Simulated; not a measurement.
# H_i (4-fold void) (0) in a 72-atom cell of MgS (F-43m), part 2 of 2

One charge state (0) of a hydrogen interstitial in MgS (F-43m), run in a cell of 72 host atoms with 1 H put in.

Plane-wave PAW DFT, PBEsol; relaxation and single points of a defect supercell.

So far: Set-up; Relaxing the atoms, PBEsol.

### 3. Single point on the relaxed structure

Level of this step: plane-wave PAW DFT, PBEsol; single point of a neutral defect supercell on the structure relaxed with PBEsol.

This run also reports how far each state near the gap is spread, and the spin density at the nuclei.

File q0_M1.point/input.yaml:

```yaml
crystal:
  checkpoint: "../q0_M1.relax.run"
  host: checkpoint
basis:
  ecutwfc: 420
  xc_grid: 2
hamiltonian:
  xc: pbesol
kpoints:
  mp_grid: { grid: [1, 1, 1], shift: [0.25, 0.25, 0.25] }
magnetization:
  spin_polarized: true
  initial_magnetization: 1
  spin_locking: { lock_magnetization: hard }
scf:
  occupations: { method: fixed }
  max_iter: 60
output:
  forces: true
  eigenvalues: true
  charged_corrections:
    epsilon: 4.14
    static_epsilon: 6.69
    defect_position: [0.25, 0.25, 0.6875]
  eigenstates: { localisation: true }
  populations: true
  efg: {}
  band_densities: [{ bands: [v1, v1] }, { bands: [c1, c1] }]
  write_density: true
  write_potential: true
  volumetric_format: npy
  elf: true
checkpoint:
  read: "../q0_M1.relax.run"
  write: "../q0_M1.point.run"
  compress: false
  write_wavefunctions: false
  write_every: 100000
```

The run is started by

```sh
> dft run input.yaml --threads 4 --pin off --max-ram 6594MiB --backend cpu --events-out ev --progress --plain --runs-dir out
```

Numbers of over 12 decimals in the logs are rounded to 6 here.

The program printed:

```text
[...]
crystal.checkpoint: the structure is that of <dir>, a `relax` run, at its step 4: its result, under pbesol at a charge of 0 e; 73 atoms read, 0 with a starting moment; crystal.structure_sha256 for this input is
[...]
Crystal: 73 atoms, lattice volume = 1624.580 Å³
Basis set: ecut = 420 eV, 31637 PW (Γ), exchange–correlation on 162×162×216 points (8 copies of the dense FFT grid, shifted against one another)
Bands: 362, of which v1, the nominal top of the filled ones, is band 289 counted from 1 (288 counted from 0)
Symmetry: 1 space group operations
[...]
k-points: 1
[...]
Starting moments: Σ|m| = 1 μB on 73 of 73 sites; this step starts from the density that it was given
[...]
SCF iter   1: F=—  HF=-100804.489961 eV  |F-HF|=—  |Δ(HF+E_count)|=         —  Δρ=5.52e-7 (↑5.52e-7 ↓5.44e-7)  dr2=4.01e-8  dr2_m=1.18e-10  M=1.000 μB ∫|m|=1.066 μB  β_m=0.30  ethr=2.20e-11  ⟨swp⟩=3.0  Hψ=1768  notcnv=0
[...]
SCF iter   2: F=-100804.489961 eV  HF=-100804.489961 eV  |F-HF|=1.49e-8  |Δ(HF+E_count)|=   8.83e-9  Δρ=4.50e-7 (↑4.50e-7 ↓4.44e-7)  dr2=2.72e-8  dr2_m=7.27e-11  M=1.000 μB ∫|m|=1.066 μB  ethr=6.95e-12  ⟨swp⟩=5.5  Hψ=2861  notcnv=0
SCF 1 converged in 2 iterations: F = -100804.489961 eV  dr2 = 2.72e-8
[...]
SCF converged after 2 iterations
Magnetization: 1.0000 μB (289.0000 up, 288.0000 down)
Absolute magnetization: 1.0664 μB (∫|ρ↑−ρ↓|, with the PAW one-centre terms)
[...]
Per-site moments (μB) at R_I (Å): [(0.00115908, 1.007884), (0.000374106, 1.008170), (0.000122579, 1.008170), [... 70 left out ...]
Free energy (F): -100804.489961 eV
[...]
Internal energy: -100804.489961 eV  (E = F + TS)
E sigma→0 (E₀):  -100804.489961 eV
Fermi energy:    3.398734 (↑ 3.398734, ↓ 3.114214) eV
[...]
--- Forces (eV/Å), atoms counted from 1 ---
  atom   1  Mg     0.00334395    -0.00456152    -0.00213167
  atom   2  S     -0.00875390    -0.00796588     0.00523906
  [... 5 atoms left out ...]
  atom   8  S      0.00321422     0.00474035    -0.00307789
  [... 5 atoms left out ...]
  atom  14  S      0.00339247     0.00349126     0.00174990
  atom  15  Mg     0.00257363    -0.00816489    -0.00749209
  atom  16  S      0.00617751     0.00012282     0.00400164
  [... 14 atoms left out ...]
  atom  31  Mg    -0.00992568     0.00062161    -0.00806774
  atom  32  S      0.00348313     0.00821030    -0.00153534
  [... 4 atoms left out ...]
  atom  37  Mg    -0.01304016    -0.01524599     0.00639025
  atom  38  S      0.00347129    -0.00147910     0.00474145
  atom  39  Mg     0.00643372     0.00271200     0.00903013
  [... 33 atoms left out ...]
  atom  73  H      0.00111160    -0.00361119     0.00219305
  max |Σ_I F_I| component: 5.23e-5 eV/Å
--- PAW observables at the nuclei: V_zz in 10²¹ V/m², potentials from the cell's mean, atoms counted from 1 ---
  [... 14 lines on atoms farther from the defect left out ...]
  atom   8  S  V_zz =    +1.458813   η = 0.6270   by run symmetry: allowed
            electrostatic potential = -1630.619770 V   contact ρ = 19696.617581 e/Å³   contact ρ_s (e/Å³): all electrons +0.148881, valence +0.164614
  [... 10 lines on atoms farther from the defect left out ...]
  atom  14  S  V_zz =    +0.964002   η = 0.7309   by run symmetry: allowed
[...]
atom  15  Mg V_zz =    +0.079422   η = 0.4159   by run symmetry: allowed
[...]
atom  16  S  V_zz =    +0.977138   η = 0.5813   by run symmetry: allowed
[...]
atom  31  Mg V_zz =    +0.070609   η = 0.6482   by run symmetry: allowed
[...]
atom  32  S  V_zz =    +1.048832   η = 0.5379   by run symmetry: allowed
[...]
atom  37  Mg V_zz =    +0.132287   η = 0.9407   by run symmetry: allowed
[...]
atom  38  S  V_zz =    +1.388731   η = 0.1129   by run symmetry: allowed
[...]
atom  39  Mg V_zz =    -0.092661   η = 0.5095   by run symmetry: allowed
[...]
atom  73  H  V_zz =    +0.008522   η = 0.9450   by run symmetry: allowed
[...]
--- Band table (eV) ---
[...]
--- Löwdin populations: 73 sites ---
  site symbol       q [e]    m [muB]
     0     Mg      8.5920     0.0004
     1      S      7.2818     0.0004
  [... 5 atoms left out ...]
     7      S      7.2507     0.0558
  [... 5 atoms left out ...]
    13      S      7.2556     0.0475
    14     Mg      8.5852    -0.0028
    15      S      7.2534     0.0498
  [... 14 atoms left out ...]
    30     Mg      8.5849    -0.0030
    31      S      7.2514     0.0531
  [... 4 atoms left out ...]
    36     Mg      8.5859    -0.0029
    37      S      7.2536     0.0518
    38     Mg      8.5853    -0.0028
  [... 33 atoms left out ...]
    72      H      1.2322     0.6418
  spilling = 0.007823 (of n_electrons = 577.000000)
--- Band densities, each state counted as filled ---
  window                                       electrons  max residual (eV)  cut levels
  bands: [v1, v1]                    1.000000 + 1.000000             1.3e-5           0
  bands: [c1, c1]                    1.000000 + 1.000000             1.8e-5           0
```

Wall time 56 s (4 threads of Arm Neoverse V2, shared host); peak memory 4.9 GiB; 3.7 min of CPU time.

From eigenstates.tsv, first k-point; energies on the run's zero. The participation number counts the atoms that a state is spread over, of 73; bands count from 0.

| spin | band | energy (eV) | occupation | participation | largest share on | share |
| --- | --- | --- | --- | --- | --- | --- |
| down | 282 | 2.888 | 1.00 | 32.7 | S8 | 0.05 |
| down | 283 | 2.893 | 1.00 | 45.9 | S72 | 0.04 |
| down | 284 | 2.954 | 1.00 | 47.6 | S36 | 0.03 |
| down | 285 | 3.003 | 1.00 | 46.7 | S64 | 0.03 |
| down | 286 | 3.097 | 1.00 | 46.1 | S64 | 0.03 |
| down | 287 | 3.114 | 1.00 | 46.1 | S64 | 0.03 |
| down | 288 | 4.598 | 0.00 | 3.9 | H73 | 0.49 |
| down | 289 | 6.813 | 0.00 | 71.4 | Mg5 | 0.02 |
| down | 290 | 7.345 | 0.00 | 64.2 | Mg67 | 0.02 |
| down | 291 | 7.482 | 0.00 | 65.9 | Mg71 | 0.03 |
| down | 292 | 7.522 | 0.00 | 69.4 | Mg27 | 0.02 |
| up | 283 | 2.886 | 1.00 | 44.7 | S36 | 0.04 |
| up | 284 | 2.947 | 1.00 | 47.2 | S64 | 0.03 |
| up | 285 | 2.996 | 1.00 | 46.3 | S64 | 0.03 |
| up | 286 | 3.090 | 1.00 | 45.6 | S34 | 0.03 |
| up | 287 | 3.107 | 1.00 | 45.9 | S64 | 0.03 |
| up | 288 | 3.399 | 1.00 | 7.2 | H73 | 0.33 |
| up | 289 | 6.801 | 0.00 | 71.3 | Mg5 | 0.02 |
| up | 290 | 7.339 | 0.00 | 64.6 | Mg67 | 0.02 |
| up | 291 | 7.478 | 0.00 | 66.0 | Mg71 | 0.03 |
| up | 292 | 7.518 | 0.00 | 69.5 | Mg27 | 0.02 |
| up | 293 | 7.616 | 0.00 | 66.7 | Mg67 | 0.02 |

Under PBEsol at one point at (¼, ¼, ¼), the highest filled state is spin up, spread over 7 of 73 atoms, and the lowest empty one, 1.20 eV above it, is spin down, spread over 4 of 73 atoms.

Löwdin populations of the atoms near the centre, and their excess over far atoms of the same element, which can also hold differences between inequivalent host sites (the log counts sites from 0):

| atom | distance from the centre (Å) | electrons | excess |
| --- | --- | --- | --- |
| H73 | 0.02 | 1.232 | - |
| Mg37 | 2.39 | 8.586 | -0.007 |
| Mg39 | 2.40 | 8.585 | -0.008 |
| Mg15 | 2.40 | 8.585 | -0.008 |
| Mg31 | 2.40 | 8.585 | -0.008 |
| S16 | 2.85 | 7.253 | -0.028 |
| S32 | 2.85 | 7.251 | -0.030 |
| S8 | 2.86 | 7.251 | -0.031 |

The largest moments in the atoms' spheres: H73 0.51, S8 0.04, S32 0.04, S38 0.04, S30 0.04, S16 0.04 μB.

Isotropic hyperfine couplings from the contact spin densities (Fermi contact term with core polarisation, no dipolar part), the largest:

| atom | isotope | distance from the centre (Å) | contact spin density (e/Å³) | A (MHz) |
| --- | --- | --- | --- | --- |
| H73 | 1H | 0.02 | 1.48 | 983.5 |
| S32 | 33S | 2.85 | 0.167 | 8.5 |
| S30 | 33S | 2.86 | 0.156 | 8.0 |
| S16 | 33S | 2.85 | 0.155 | 7.9 |
| S8 | 33S | 2.86 | 0.149 | 7.6 |
| S14 | 33S | 2.86 | 0.145 | 7.4 |
| S38 | 33S | 2.86 | 0.136 | 6.9 |
| Mg37 | 25Mg | 2.39 | -0.0298 | 1.2 |
| Mg55 | 25Mg | 4.70 | 0.0270 | -1.1 |
| Mg23 | 25Mg | 4.69 | 0.0263 | -1.1 |

Spin density in the ac plane at fractional y = 0.250, through the centre, with atoms of H within 0.45 Å of it.

Ten even steps from '0' (0.00 e/Å³) to '9' (0.60 e/Å³), each cell a mean:
```
0000000000000000000000000000000000
0000000000000000000000000000000000
0000000000000000000000000000000000
0000000000000000000000000000000000
0000000000000000000000000000000000
0000000000000000000000000000000000
0000001342000000000000000000000000
0000001398200000000000000000000000
0000000012100000000000000000000000
0000000000000000000000000000000000
0000000000000000000000000000000000
0000000000000000000000000000000000
0000000000000000000000000000000000
0000000000000000000000000000000000
0000000000000000000000000000000000
0000000000000000000000000000000000
0000000000000000000000000000000000
0000000000000000000000000000000000
0000000000000000000000000000000000
0000000000000000000000000000000000
0000000000000000000000000000000000
0000000000000000000000000000000000
0000000000000000000000000000000000
0000000000000000000000000000000000
```
Columns run along a (12.0 Å), rows up along c (16.0 Å). Atoms in or near the plane, at fractional coordinates: H at (0.25, 0.69).

Electrostatic potential energy in the ac plane at fractional y = 0.250, through the centre, with atoms of H within 0.45 Å of it. With pseudopotentials it is smooth inside the atoms' cores, unlike the true potential.

Ten even steps from '0' (-4.0 eV) to '9' (8.8 eV), each cell a mean:
```
5445689998764346789998653457899987
8888889999998888899999988888999999
9999999999999999999999999999999999
7899999987677899999877678999999876
2357999986322578999874224689999753
0004789987410036899985200258999863
5334677436764346789998754457899987
8888888400588888899999988888999999
9999999976689999999999999999999999
7899999987667899999887678999999876
2357999985311468999874223689999753
0014789987410036899985200257999863
5434689998865446789998653357899987
8888889999998888899999988888899999
9999999999999999999998999999999999
7899999987777899999876678999999876
2357999986422478999874223689999753
0014789987410036899975200258999863
5434689998864346789998654457899987
8888889999998888899999988888999999
9999999999999999999999999999999989
7899999987777899999887778999999876
1357999986422578999874224689999753
0014789987410036899985200257999863
```
Columns run along a (12.0 Å; values clipped at the 3rd and 97th percentile), rows up along c (16.0 Å). Atoms in or near the plane, at fractional coordinates: H at (0.25, 0.69).

Valence density in the ac plane at fractional y = 0.250, through the centre, with atoms of H within 0.45 Å of it. It is the smooth field of the valence electrons, not physical close to the nuclei.

Ten steps, logarithmic in the rise over the least value, from '0' (0.14 × 1e-1 e/Å³) to '9' (9.15 × 1e-1 e/Å³), each cell a mean:
```
4554321001245554311012345543210123
2333321000123333321000123333210001
2233332211112333332111122333321111
3333333333333333433333333334333333
6544333334555543333344565433333345
6765444444567654322234566543222345
4555456787545554310012345543210123
2333345799754333321000123333210001
2233333467654333332111122333321111
3333333334444333333333333333333333
6544333334566543333344565433333345
6765322223467654322234566543222345
4554321001244554310012345543210123
2333321000123343321000123333210001
2233332211112333332111122333321111
3333333333333333433333333333333333
6544333334555543333345565433333345
6765322223467654322234566543222345
4554321001245554310012345543210123
2333321000023333321000123333210001
2233332211112333332111122333322111
3333333333333333333333333333333333
6544333334555543333344555433333345
6765322223467654322234566543222345
```
Columns run along a (12.0 Å), rows up along c (16.0 Å). Atoms in or near the plane, at fractional coordinates: H at (0.25, 0.69).

From the caveats of place-levels on the PBEsol run of this state at one point at (¼, ¼, ¼), each cut to its opening words:

- charge 0 (1 μB): flagged: stability check not made

### 4. Summary of results

```yaml
charge: 0
total_moment: 1.00 μB, locked in the input
energy_gained_in_the_first_finished_relaxation_of_this_state_as_set_up: 0.29 eV, from the start as set up
largest_displacement_from_the_places_given_at_the_start: 0.06 Å
neighbours_of_h73: Mg 2.38, Mg 2.40, Mg 2.40, Mg 2.41, S 2.84, S 2.84, S 2.86, S 2.86, S 2.87, S 2.88 Å
highest_filled_state_at_the_first_k_point: spin up, spread over 7 of 73 atoms
lowest_empty_state_at_the_first_k_point: 1.20 eV above it, spin down, spread over 4 of 73 atoms
largest_moment_in_an_atom_s_sphere: 0.51 μB on H73
largest_contact_hyperfine_coupling: 984 MHz (1H, H73)
```

What this shows: At charge 0 the cell relaxes by 0.29 eV from its start (a figure that depends in part on that start) in its first finished relaxation; after the last one (PBEsol) atoms stand up to 0.06 Å from the places given at the start; at the first k-point the highest filled state is spread over 7 of 73 atoms and the lowest empty one lies 1.20 eV above it. place-levels (PBEsol) holds charge 0 at 1 μB, and puts (+1/0) at 2.47 eV (no change of the lowest state) and (0/−1) at 1.24 eV (no change of the lowest state) above the valence top, with a gap of 3.32 eV. The energy fell by 0.289 eV from the randomly displaced start; against the sites as typed, Mg37 ends farthest off, by 0.06 Å, once the mean shift is taken out. Limits: one k-point off the zone centre stands for the whole zone; PBEsol makes the gap too small and tends to spread out bound carriers.

[Logs are printed without paths, hosts, clocks, repeated set-up lines and the standing remarks that a program may print on its own settings, such as how far it seeks lower states.]

[Hosts, paths, dates, database ids (printed as entryN), source tags and the programs' standing remarks are cut or masked in the printed files.]

[A defect's name tells the site on which it was built; relaxed atoms can leave that site.]

[For some hosts the program warned that the k-mesh of the response run may be too coarse for force constants and the static dielectric constant; such warnings are not shown here.]
